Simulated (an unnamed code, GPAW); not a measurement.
# Optical response of a layer of PtSe2 (model structure)

Aim: how much light one layer of PtSe2 (model structure) absorbs, and at which energies. The cell was made here by substitution or stacking, whether or not such a phase is known. The cell is first relaxed with the unnamed code.

Method: DFT, PBE, plane-wave PAW (GPAW data sets), scalar-relativistic, RPA, optical limit, in GPAW 26.7.0.

This account leaves out most program logs.

### 1. The starting structure

The cell holds 3 atoms: 1 Pt and 2 Se. Cell: a = 3.695 Å, b = 3.695 Å, c = 28.592 Å, α = 90.0°, β = 90.0°, γ = 120.0°. All Te replaced by Se in a single layer of Te2Pt. Vacuum lies along c. The height across the vacuum is the one that the program set for its solve, not the one typed.

### 2. Relaxation

Spectra hang on bond lengths, so the cell is first brought to its minimum.

This step: DFT, PBE, plane-wave PAW, default files, scalar-relativistic, relaxation (unnamed code).

The input, input.yaml:

```yaml
crystal:
  lattice:
    - [3.69465049, 0.0, 0.0]
    - [-1.84732524, 3.19966118, 0.0]
    - [0.0, 0.0, 18.6005]
  atoms:
    - { symbol: Pt, position: [0.33333333, 0.66666667, 0.5] }
    - { symbol: Se, position: [0.0, 0.0, 0.56440672] }
    - { symbol: Se, position: [0.66666667, 0.33333333, 0.43559328] }
  periodic: [true, true, false]
kpoints:
  mp_grid: { grid: [7, 7, 1] }
scf:
  occupations: { method: fermi_dirac, width: 0.05 }
hamiltonian:
  xc: pbe
output:
  forces: true
  stress: true
  write_density: true
  write_potential: true
  elf: true
  volumetric_format: npy
relax:
  f_tol: 0.02
  max_steps: 50
  cell: {}
```

Started as:

```console
$ dft run input.yaml --threads 1 --pin off --max-ram 4096MiB --backend cpu --events-out ev --progress --plain --runs-dir out
```

Run time: 35 s. Hardware: 1 thread of Intel Xeon 6975P-C (Granite Rapids), shared host; peak memory 0.6 GiB.

With the open boundary the program solves in a cell lengthened to 28.6 Å along the normal; volumes below are of that cell.

Relaxation path:

```csv
step,energy less that of the first step (eV),largest force component (eV/Å),volume (Å³)
1,0.0000,1.8225,338.00
2,-0.1990,0.7770,343.36
3,-0.2589,0.0974,347.66
4,-0.2597,0.0045,347.91
5*,-0.2601,0.0043,347.91
```

Relaxation steps marked * repeat the geometry before them on a plane-wave basis chosen anew for their cell, so energy and pressure can jump there.

Forces are held to the 12 operations that the run works with; a distortion that breaks them can't arise in this run.

```csv
cell as run,before,after,change
a (Å),3.695,3.748,+1.5 %
b (Å),3.695,3.748,+1.5 %
```

The atoms that moved most (Å, along periodic axes as changes of fractional coordinates times the final cell, across vacuum about the mean position):

```csv
atom,dx,dy,dz,length
Se2,0.000,0.000,0.109,0.109
Se3,0.000,0.000,-0.109,0.109
```

Final coordinates:

```xyz
3
Lattice="3.7484 0.0000 0.0000 -1.8742 3.2462 0.0000 0.0000 0.0000 28.5920" Properties=species:S:1:pos:R:3
Pt    0.0000    2.1642    9.3003
Se    0.0000    0.0000   10.6076
Se    1.8742    1.0821    7.9929
```

The relaxation ends with a largest force component of 0.0043 eV/Å.

### 3. Ground state

The self-consistent density comes first; it also tells whether there is a gap, which decides the occupations and the need for a Drude term.

This step: DFT, PBE, plane-wave PAW (GPAW data sets), scalar-relativistic, ground state (GPAW 26.7.0).

The cell differs from the one that the last finished run ended in (c 28.592 → 18.601 Å).

The input, gs.py:

```python
from ase import Atoms
from ase.dft.bandgap import bandgap
from gpaw import GPAW, PW, FermiDirac

atoms = Atoms(['Pt', 'Se', 'Se'],
              cell=[[3.74842602, 0.00000000, 0.00000000],
                    [-1.87421301, 3.24623216, 0.00000000],
                    [0.00000000, 0.00000000, 18.60050000]],
              scaled_positions=[[0.33333333, 0.66666667, 0.50000000],
                                [0.00000000, 1.00000000, 0.57028713],
                                [0.66666667, 0.33333333, 0.42971287]],
              pbc=[True, True, False])
atoms.calc = GPAW(mode=PW(500), xc='PBE', kpts={'size': (7, 7, 1), 'gamma': True},
                  occupations=FermiDirac(0.05), maxiter=150, txt='gs.txt')
print('energy (eV)', atoms.get_potential_energy())
print('Fermi level (eV)', atoms.calc.get_fermi_level())
print('valence electrons', atoms.calc.get_number_of_electrons())
print('gap (eV)', bandgap(atoms.calc, output=None)[0])
print('direct gap (eV)', bandgap(atoms.calc, direct=True, output=None)[0])
atoms.calc.write('gs.gpw')
```

Started as:

```console
$ OMP_NUM_THREADS=1 python gs.py
```

Numbers from this step:

```
energy                 : -14.57 eV
Fermi energy           : -1.491 eV
gap on the k-mesh      : 1.507 eV
direct gap on the mesh : 1.678 eV
electrons              : 28
```

There is a gap, 1.51 eV on this mesh (points off the mesh can give less), so no carriers' term is needed.

### 4. Bands for the response

At the fixed density, many empty bands are solved on the mesh of the response, since the spectrum sums over them.

This step: DFT, PBE, plane-wave PAW (GPAW data sets), scalar-relativistic, bands at fixed density (GPAW 26.7.0).

The input, nscf.py:

```python
from ase.dft.bandgap import bandgap
from gpaw import GPAW, FermiDirac

calc = GPAW('gs.gpw').fixed_density(kpts={'size': (18, 18, 1), 'gamma': True}, nbands=33, convergence={'bands': 27},
                                    occupations=FermiDirac(0.001), txt='nscf.txt')
print('gap (eV)', bandgap(calc, output=None)[0])
print('direct gap (eV)', bandgap(calc, direct=True, output=None)[0])
calc.write('full.gpw', mode='all')
```

Started as:

```console
$ OMP_NUM_THREADS=1 python nscf.py
```

This step gave:

```
gap on the k-mesh      : 1.360 eV
direct gap on the mesh : 1.484 eV
```

### 5. Dielectric function, RPA

Transitions between filled and empty bands, summed over the zone, give the optical response, so mesh, band count and broadening shape it.

The induced potential is part of this response.

This step: DFT, PBE, plane-wave PAW (GPAW data sets), scalar-relativistic, RPA, optical limit (GPAW 26.7.0).

The input, df.py:

```python
from gpaw.response.df import DielectricFunction

df = DielectricFunction('full.gpw', frequencies={'type': 'nonlinear', 'domega0': 0.03, 'omega2': 8},
                        ecut=30,
                        eta=0.15,
                        nbands=27,
                        truncation='2D',
                        txt='df.txt')
for direction in ['x', 'z']:
    df.get_polarizability(xc='RPA', direction=direction, filename=f'df_{direction}.csv')
```

Started as:

```console
$ OMP_NUM_THREADS=1 python df.py
```

Numbers from this step:

- static polarisability along x: 7.154 Å
- strongest absorbance peak: 2.014 eV
- peak absorbance: 12.01 %

Some rows of df_x.csv (energy; Re and Im without local fields; Re and Im with them):

```text
0.000000, 7.867288, 0.000000, 7.153875, 0.000000
0.181693, 7.918502, 0.087620, 7.198753, 0.076747
0.366838, 8.081916, 0.187568, 7.341887, 0.164175
0.555532, 8.384544, 0.315844, 7.606716, 0.276105
0.747880, 8.879637, 0.502886, 8.039334, 0.438773
0.943989, 9.673220, 0.820444, 8.731334, 0.713878
1.143969, 10.989453, 1.487966, 9.876001, 1.289635
1.347938, 13.182754, 3.464005, 11.780103, 2.986123
1.556014, 13.639209, 9.183597, 12.223447, 7.899028
1.768324, 8.245038, 13.630651, 7.754530, 11.788192
1.984998, 3.428714, 12.314346, 3.497778, 10.798540
2.206172, 0.724953, 8.722548, 0.913996, 7.767503
2.431988, 1.749759, 7.985397, 1.895144, 6.777837
2.662593, 0.653408, 8.170033, 1.351763, 7.024218
2.898142, -1.277033, 7.008676, -0.332941, 6.644444
3.138794, -1.306901, 5.560967, -0.601618, 5.398387
3.384719, -0.656511, 4.844137, -0.143670, 4.678297
3.636090, -1.354098, 4.549059, -0.880520, 4.611580
3.893091, -1.735236, 3.595466, -1.421674, 3.767104
4.155914, -1.248549, 2.733559, -1.073078, 2.862855
4.424758, -0.620933, 2.209637, -0.524815, 2.302540
4.699832, -0.309164, 2.164585, -0.276093, 2.242713
4.981356, 0.054981, 2.137044, 0.034105, 2.187251
5.269559, 0.330882, 1.887635, 0.193456, 1.922400
```

Values under the direct gap are tails of Lorentzian lines. Absorbance of the free sheet, E ∥ x against photon energy; read off at these points:

```csv
photon energy (eV),"absorbance of the free sheet, E ∥ x (%)"
0.00,0
0.20,0.0109
0.40,0.0463
0.60,0.118
0.80,0.253
1.00,0.527
1.20,1.19
1.40,3.36
1.60,8.31
1.80,11.9
2.00,12.0
2.20,9.90
2.40,9.31
2.60,10.4
2.80,11.4
3.00,10.1
3.20,9.35
3.40,9.25
3.55,9.90
3.60,9.79
3.80,9.28
4.00,7.60
4.20,6.83
4.40,6.08
4.60,6.36
4.80,6.16
5.00,6.50
5.20,6.29
5.40,5.80
```

Values under the direct gap are tails of Lorentzian lines. Table of Im polarisability per area by photon energy; read off at these points:

```csv
photon energy (eV),E ∥ x (Å),E ∥ z (Å)
0.000,0,0
0.250,0.107,4.4e-4
0.500,0.240,9.3e-4
0.750,0.441,0.00153
1.000,0.832,0.00236
1.250,1.92,0.00381
1.500,6.37,0.00740
1.750,11.6,0.0181
1.804,11.8,0.0212
2.000,10.7,0.0343
2.250,7.23,0.0426
2.500,6.96,0.0556
2.547,7.02,0.0560
2.750,7.22,0.0466
3.000,5.91,0.0370
3.250,4.80,0.0352
3.500,4.90,0.0480
3.750,4.34,0.0624
4.000,3.24,0.0574
4.250,2.60,0.0513
4.500,2.32,0.0293
4.750,2.18,0.0205
5.000,2.19,0.0314
5.250,1.95,0.0648
5.500,1.90,0.0931
```

Table of Re polarisability per area by photon energy:

```csv
photon energy (eV),E ∥ x (Å),E ∥ z (Å)
0.00,7.15,0.372
0.25,7.24,0.372
0.50,7.51,0.373
0.75,8.05,0.375
1.00,9.00,0.378
1.25,10.8,0.383
1.50,12.6,0.391
1.75,8.31,0.399
2.00,3.23,0.400
2.25,1.12,0.393
2.50,1.83,0.381
2.75,0.922,0.367
3.00,-0.480,0.371
3.25,-0.588,0.379
3.50,-0.379,0.389
3.75,-1.02,0.379
4.00,-1.28,0.369
4.25,-0.965,0.359
4.50,-0.391,0.365
4.75,-0.211,0.390
5.00,0.0396,0.421
5.25,0.164,0.435
5.50,0.946,0.425
```

The most distinct maxima of the absorbance of the free sheet, E ∥ x lie at 2.02 and 2.82 eV, the highest at 2.02 eV. 

### 6. Summary of results

```json
{
 "static polarisability along x": "7.15 Å",
 "strongest absorbance peak": "2.01 eV",
 "peak absorbance": "12.0 %"
}
```

At this level (PBE, RPA) the PtSe2 sheet has a static in-plane polarisability of 7.15 Å and absorbs 9.4 % of green light at normal incidence. In the base run the highest peak of the absorbance is 12.0 % of normally incident light, at 2.01 eV (E ∥ x, up to 6 eV). On the mesh the gap is 1.36 eV and the least direct gap 1.48 eV, so on this mesh the band edges lie at different points. Excitons and phonon-assisted transitions are missing; PBE gaps are as a rule too small, which pulls the onset down and the polarisability up. Spin-orbit coupling is left out although heavy atoms are present. The sum runs over mesh points, so small or evenly spaced maxima can still be ripples of the mesh. The curves end at 6 eV, about where the summed bands run out. GPAW gives the polarisability directly, with the Coulomb interaction cut off across the sheet. In this version of GPAW the matrix elements of the optical limit are incomplete, which can lower ε − 1 by up to a tenth where first-row anions or d states rule, and shift it by more in d metals.

[Machine, clock and banner lines and Python warnings are left out of the logs.]

[Logs are printed without paths, hosts, clocks, repeated set-up lines and the standing remarks that a program may print on its own settings, such as how far it seeks lower states.]

[Hosts, paths, dates, database ids (printed as entryN), source tags and the programs' standing remarks are cut or masked in the printed files.]
